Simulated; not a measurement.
# MgO (Fm-3m): Ru_Mg, q = 0, part 2 of 2

One charge state (0) of a substitutional impurity in MgO (Fm-3m), run in a cell of 54 host atoms with 1 Mg taken out and 1 Ru put in.

Plane-wave PAW DFT, r2SCAN; relaxation and single points of a defect supercell.

So far: Set-up; Geometry, r2SCAN.

### Step 3. Single point on the relaxed structure

Level of this step: plane-wave PAW DFT, r2SCAN; single point of a neutral defect supercell on the structure relaxed with r2SCAN; PAW set soft_1.

The relaxed structure is kept and the sampling changed to a 2×2×2 shifted mesh. This run also reports how far each state near the gap is spread.

The sampling is now a 2×2×2 shifted mesh.

File q0.point/input.yaml:

```yaml
crystal:
  checkpoint: "../q0.relax.run"
  host: checkpoint
basis:
  ecutwfc: 500
  xc_grid: 2
hamiltonian:
  xc: r2scan
  pseudopotentials: { kind: paw, paw: { folder: soft_1 } }
kpoints:
  mp_grid: { grid: [2, 2, 2], shift: [0.5, 0.5, 0.5] }
scf:
  occupations: { method: fermi_dirac, width: 0.01 }
  max_iter: 80
output:
  forces: true
  eigenvalues: true
  charged_corrections:
    epsilon: 3.24
    static_epsilon: 10.37
    defect_position: [0.666667, 0.666667, 0.333333]
  eigenstates: { localisation: true }
  populations: true
  band_densities: [{ bands: [v1, v1] }, { bands: [c1, c1] }]
  write_density: true
  write_potential: true
  volumetric_format: npy
  elf: true
checkpoint:
  read: "../q0.relax.run"
  write: "../q0.point.run"
  compress: false
  write_wavefunctions: false
  write_every: 100000
```

Run with:

```
> dft run input.yaml --threads 4 --pin off --max-ram 15073MiB --backend cpu --events-out ev --progress --plain --runs-dir out
```

Numbers of over 12 decimals in the logs are rounded to 6 here.

Log:

```text
[...]
crystal.checkpoint: the structure is that of <dir>, a `relax` run, at its step 6: its result, under r2scan at a charge of 0 e; 54 atoms read, 0 with a starting moment; crystal.structure_sha256 for this input is
[...]
Crystal: 54 atoms, lattice volume = 502.776 Å³
Basis set: ecut = 500 eV, 12675 PW (Γ), exchange–correlation on 144×144×144 points (8 copies of the dense FFT grid, shifted against one another)
Bands: 273, of which v1, the nominal top of the filled ones, is band 219 counted from 1 (218 counted from 0)
Symmetry: 1 space group operations
[...]
k-points: 4 of 8 (time reversal used)
[...]
Stability of the state it starts from, as read at its close in the unpolarized treatment: not read negative (Ritz values of 1 − χ₀K, real part plus size of imaginary part, from 0.93 to 1.1, by its mixing steps under no symmetry)
[...]
SCF iter   7: F=-71413.505445 eV  HF=-71413.505445 eV  |F-HF|=4.42e-9  |Δ(HF+E_count)|=   2.74e-9  Δρ=2.29e-6  dr2=1.48e-8  dr2_τ=2.59e-9  ethr=2.28e-11  ⟨swp⟩=14.2  Hψ=7138  notcnv=0
SCF 1 converged in 7 iterations: F = -71413.505445 eV  dr2 = 1.48e-8
[...]
SCF converged after 7 iterations
Free energy (F): -71413.505445 eV
[...]
Internal energy: -71413.505445 eV  (E = F + TS)
E sigma→0 (E₀):  -71413.505445 eV
Fermi energy:    12.075816 eV
[...]
--- Forces (eV/Å), atoms counted from 1 ---
  atom   1  Mg     0.00083059    -0.00414492    -0.00783191
  atom   2  O     -0.00286794    -0.00056505     0.00301509
  [... 10 atoms left out ...]
  atom  13  Mg     0.00358109    -0.00270348    -0.00553679
  [... 1 atom left out ...]
  atom  15  Mg     0.00450854    -0.00167767    -0.00297618
  [... 12 atoms left out ...]
  atom  28  O     -0.01748187    -0.02334161    -0.03134594
  [... 3 atoms left out ...]
  atom  32  O     -0.01880755    -0.03277488    -0.02136228
  [... 1 atom left out ...]
  atom  34  O      0.03224831     0.02153443     0.01859673
  [... 4 atoms left out ...]
  atom  39  Mg    -0.00050686     0.00249200     0.00165482
  [... 4 atoms left out ...]
  atom  44  O     -0.03041274    -0.02110284    -0.01911708
  [... 1 atom left out ...]
  atom  46  O      0.02080992     0.03069918     0.02232229
  [... 3 atoms left out ...]
  atom  50  O      0.02231659     0.02277187     0.02949923
  atom  51  Ru     0.00066794     0.00077729     0.00187060
  [... 3 atoms left out ...]
  max |Σ_I F_I| component: 2.06e-2 eV/Å
--- Band table (eV) ---
[...]
[... further k-points left out ...]
--- Löwdin populations: 54 sites ---
  site symbol       q [e]
     0     Mg      8.4336
     1      O      7.4237
  [... 10 atoms left out ...]
    12     Mg      8.4297
  [... 1 atom left out ...]
    14     Mg      8.4298
  [... 12 atoms left out ...]
    27      O      7.2869
  [... 3 atoms left out ...]
    31      O      7.2870
  [... 1 atom left out ...]
    33      O      7.2870
  [... 4 atoms left out ...]
    38     Mg      8.4298
  [... 4 atoms left out ...]
    43      O      7.2869
  [... 1 atom left out ...]
    45      O      7.2869
  [... 3 atoms left out ...]
    49      O      7.2870
    50     Ru     15.4852
  [... 3 atoms left out ...]
  spilling = 0.008320 (of n_electrons = 438.000000)
--- Band densities, each state counted as filled ---
  window                                       electrons  max residual (eV)  cut levels
  bands: [v1, v1]                               2.000000             1.7e-9           1
  bands: [c1, c1]                               2.000000             2.4e-4           1
```

The job ended after 56 s (4 threads of Arm Neoverse V2, shared host; peak memory 3.5 GiB).

The column dr2 measures how far the density is from self-consistency, as an energy; F and HF (Harris–Foulkes) agree once it is small.

Under r2SCAN at a 2×2×2 shifted mesh the largest force component on this structure is 0.03 eV/Å.

States next to the filling edge at the first k-point, on the run's own zero (eigenstates.tsv). The participation number counts the atoms that a state is spread over, of 54; bands count from 0.

| spin | band | energy (eV) | occupation | participation | largest share on | share |
| --- | --- | --- | --- | --- | --- | --- |
| both | 213 | 7.642 | 2.00 | 27.1 | O42 | 0.06 |
| both | 214 | 7.952 | 2.00 | 28.6 | O10 | 0.04 |
| both | 215 | 7.952 | 2.00 | 28.6 | O22 | 0.05 |
| both | 216 | 10.588 | 2.00 | 1.8 | Ru51 | 0.74 |
| both | 217 | 10.593 | 2.00 | 1.8 | Ru51 | 0.73 |
| both | 218 | 10.593 | 2.00 | 1.8 | Ru51 | 0.73 |
| both | 219 | 13.588 | 0.00 | 2.1 | Ru51 | 0.67 |
| both | 220 | 13.589 | 0.00 | 2.1 | Ru51 | 0.67 |
| both | 221 | 14.147 | 0.00 | 53.7 | O28 | 0.02 |
| both | 222 | 16.086 | 0.00 | 53.1 | O32 | 0.02 |
| both | 223 | 16.736 | 0.00 | 49.8 | O6 | 0.04 |

Under r2SCAN at the first k-point of a 2×2×2 shifted mesh, the highest filled state is spread over 2 of 54 atoms, and the lowest empty one, 3.00 eV above it, is spread over 2 of 54 atoms.

Löwdin populations of the atoms near the centre, and their excess over far atoms of the same element, which can also hold differences between inequivalent host sites (the log counts sites from 0):

| atom | distance from the centre (Å) | electrons | excess |
| --- | --- | --- | --- |
| Ru51 | 0.00 | 15.485 | - |
| O50 | 2.16 | 7.287 | -0.137 |
| O44 | 2.16 | 7.287 | -0.137 |
| O46 | 2.16 | 7.287 | -0.137 |
| O32 | 2.16 | 7.287 | -0.137 |
| O34 | 2.16 | 7.287 | -0.137 |
| O28 | 2.16 | 7.287 | -0.137 |
| Mg15 | 2.97 | 8.430 | -0.005 |

Smooth density of the highest filled band in the ac plane at fractional y = 0.667, through the centre, with atoms of Mg and Ru within 0.45 Å of it.

Ten steps, logarithmic in the rise over the least value, from '0' (0.00 Å⁻³) to '9' (0.73 Å⁻³), each cell a mean:
```
0000000000000000000000000
0000000000000000000000000
0000000000000000000000000
0000000000000000000000000
0000000000000000000000000
0000000000000000000000000
0000000000000000000000000
0000000000000000000000000
0000000000000000000000000
0000000000000000000000000
0000000000000111000000000
0000000000001233210000000
0000000000012466530000000
0000000000013579861000000
0000000000013699973200000
0000000000002589998631000
0000000000000245899852000
0000000000000012799863100
0000000000000001577643100
0000000000000000245432000
0000000000000000012210000
0000000000000000000000000
0000000000000000000000000
0000000000000000000000000
```
Columns run along a (8.9 Å), rows up along c (8.9 Å). Atoms in or near the plane, at fractional coordinates: Mg at (0.00, 0.00), Mg at (0.00, 0.33), Mg at (0.00, 0.67), Mg at (0.33, 0.00), Mg at (0.33, 0.33), Mg at (0.33, 0.67), Mg at (0.67, 0.00), Ru at (0.67, 0.33), Mg at (0.67, 0.67).

Smooth density of the lowest empty band in the ac plane at fractional y = 0.667, through the centre, with atoms of Mg and Ru within 0.45 Å of it.

Ten steps, logarithmic in the rise over the least value, from '0' (0.00 Å⁻³) to '9' (0.76 Å⁻³), each cell a mean:
```
0000000000000000000000000
0000000000000000000000000
0000000000000000000000000
0000000000000000000000000
0000000000000000000000000
0000000000000000000000000
0000000000000000000000000
0000000000000000000000000
0000000000000000000000000
0000000000000000000000000
0000000000000000000000000
0000000000000111100000000
0000000000001244320000000
0000000000001367653000000
0000000000001368885200000
0000000000000368997520000
0000000000000147998630000
0000000000000014777630000
0000000000000001355430000
0000000000000000122210000
0000000000000000000000000
0000000000000000000000000
0000000000000000000000000
0000000000000000000000000
```
Columns run along a (8.9 Å), rows up along c (8.9 Å). Atoms in or near the plane, at fractional coordinates: Mg at (0.00, 0.00), Mg at (0.00, 0.33), Mg at (0.00, 0.67), Mg at (0.33, 0.00), Mg at (0.33, 0.33), Mg at (0.33, 0.67), Mg at (0.67, 0.00), Ru at (0.67, 0.33), Mg at (0.67, 0.67).

ELF in the ac plane at fractional y = 0.667, through the centre, with atoms of Mg and Ru within 0.45 Å of it. It is the smooth field of the valence electrons, not physical close to the nuclei.

Values, 13 rows by 16 columns, each cell a mean:
```
0.25 0.18 0.08 0.15 0.12 0.23 0.26 0.06 0.15 0.10 0.20 0.28 0.09 0.13 0.13 0.16
0.06 0.07 0.09 0.24 0.19 0.06 0.07 0.06 0.19 0.25 0.08 0.07 0.06 0.13 0.27 0.12
0.08 0.24 0.19 0.07 0.07 0.06 0.19 0.24 0.09 0.07 0.06 0.12 0.26 0.13 0.06 0.07
0.20 0.11 0.16 0.06 0.25 0.22 0.12 0.16 0.09 0.18 0.25 0.15 0.13 0.13 0.09 0.27
0.23 0.18 0.07 0.09 0.17 0.21 0.26 0.05 0.08 0.10 0.23 0.27 0.09 0.09 0.08 0.22
0.12 0.08 0.09 0.27 0.15 0.10 0.11 0.05 0.15 0.14 0.08 0.13 0.05 0.16 0.27 0.10
0.08 0.20 0.13 0.11 0.12 0.07 0.12 0.12 0.15 0.23 0.19 0.12 0.13 0.09 0.13 0.10
0.13 0.16 0.21 0.06 0.18 0.17 0.09 0.14 0.26 0.58 0.60 0.42 0.19 0.11 0.07 0.21
0.21 0.14 0.07 0.06 0.23 0.18 0.22 0.06 0.18 0.55 0.56 0.61 0.42 0.12 0.07 0.25
0.21 0.13 0.10 0.23 0.11 0.18 0.19 0.05 0.14 0.24 0.52 0.62 0.50 0.18 0.13 0.10
0.07 0.12 0.09 0.18 0.17 0.07 0.11 0.10 0.11 0.14 0.14 0.23 0.22 0.13 0.14 0.10
0.08 0.22 0.23 0.06 0.10 0.09 0.16 0.27 0.10 0.07 0.11 0.08 0.16 0.12 0.05 0.12
0.22 0.10 0.10 0.06 0.26 0.21 0.16 0.09 0.07 0.18 0.23 0.21 0.07 0.08 0.09 0.27
```
Columns run along a (8.9 Å), rows up along c (8.9 Å). Atoms in or near the plane, at fractional coordinates: Mg at (0.00, 0.00), Mg at (0.00, 0.33), Mg at (0.00, 0.67), Mg at (0.33, 0.00), Mg at (0.33, 0.33), Mg at (0.33, 0.67), Mg at (0.67, 0.00), Ru at (0.67, 0.33), Mg at (0.67, 0.67).

From the caveats of place-levels on the r2SCAN run of this state at a 2×2×2 shifted mesh, each cut to its opening words:

- charge 0: its alignment with the host at atomic sites is doubtful: the cell is too small to show whether the defect's potential has decayed: take a larger one

### Step 4. What came out

| Property | Result |
| --- | --- |
| charge | 0 |
| total moment | none, the run has no spin polarisation |
| energy gained in the first finished relaxation of this state as set up | 0.93 eV, from the randomly displaced start |
| largest displacement from the ideal sites | 0.06 Å |
| neighbours of Ru51 | O 2.16, O 2.16, O 2.16, O 2.16, O 2.16, O 2.16 Å |
| move of Ru51 off its site | 0.00 Å |
| highest filled state at the first k-point | spread over 2 of 54 atoms |
| lowest empty state at the first k-point | 3.00 eV above it, spread over 2 of 54 atoms |

At charge 0 the cell relaxes by 0.93 eV from its start (a figure that depends in part on that start) in its first finished relaxation; after the last one (r2SCAN) atoms stand up to 0.06 Å from the ideal sites; at the first k-point the highest filled state is spread over 2 of 54 atoms and the lowest empty one lies 3.00 eV above it. place-levels (r2SCAN) holds charge 0 at 0 μB (lowest), 2 μB (1.46 eV over the lowest) and 4 μB (2.27 eV over the lowest), and puts (+1/0) at 2.33 eV and (0/−1) at 5.22 eV above the valence top, with a gap of 5.68 eV. The energy fell by 0.925 eV from the randomly displaced start; against the sites as typed, O50 ends farthest off, by 0.06 Å, once the mean shift is taken out. Keep in mind: the images are only 8.9 Å apart; r2SCAN makes the gap too small and tends to spread out bound carriers; spin–orbit coupling, which can matter with heavy atoms, is left out.

[Logs are printed without paths, hosts, clocks, repeated set-up lines and the standing remarks that a program may print on its own settings, such as how far it seeks lower states.]

[Hosts, paths, dates, database ids (printed as entryN), source tags and the programs' standing remarks are cut or masked in the printed files.]

[A defect's name tells the site on which it was built; relaxed atoms can leave that site.]

[For some hosts the program warned that the k-mesh of the response run may be too coarse for force constants and the static dielectric constant; such warnings are not shown here.]
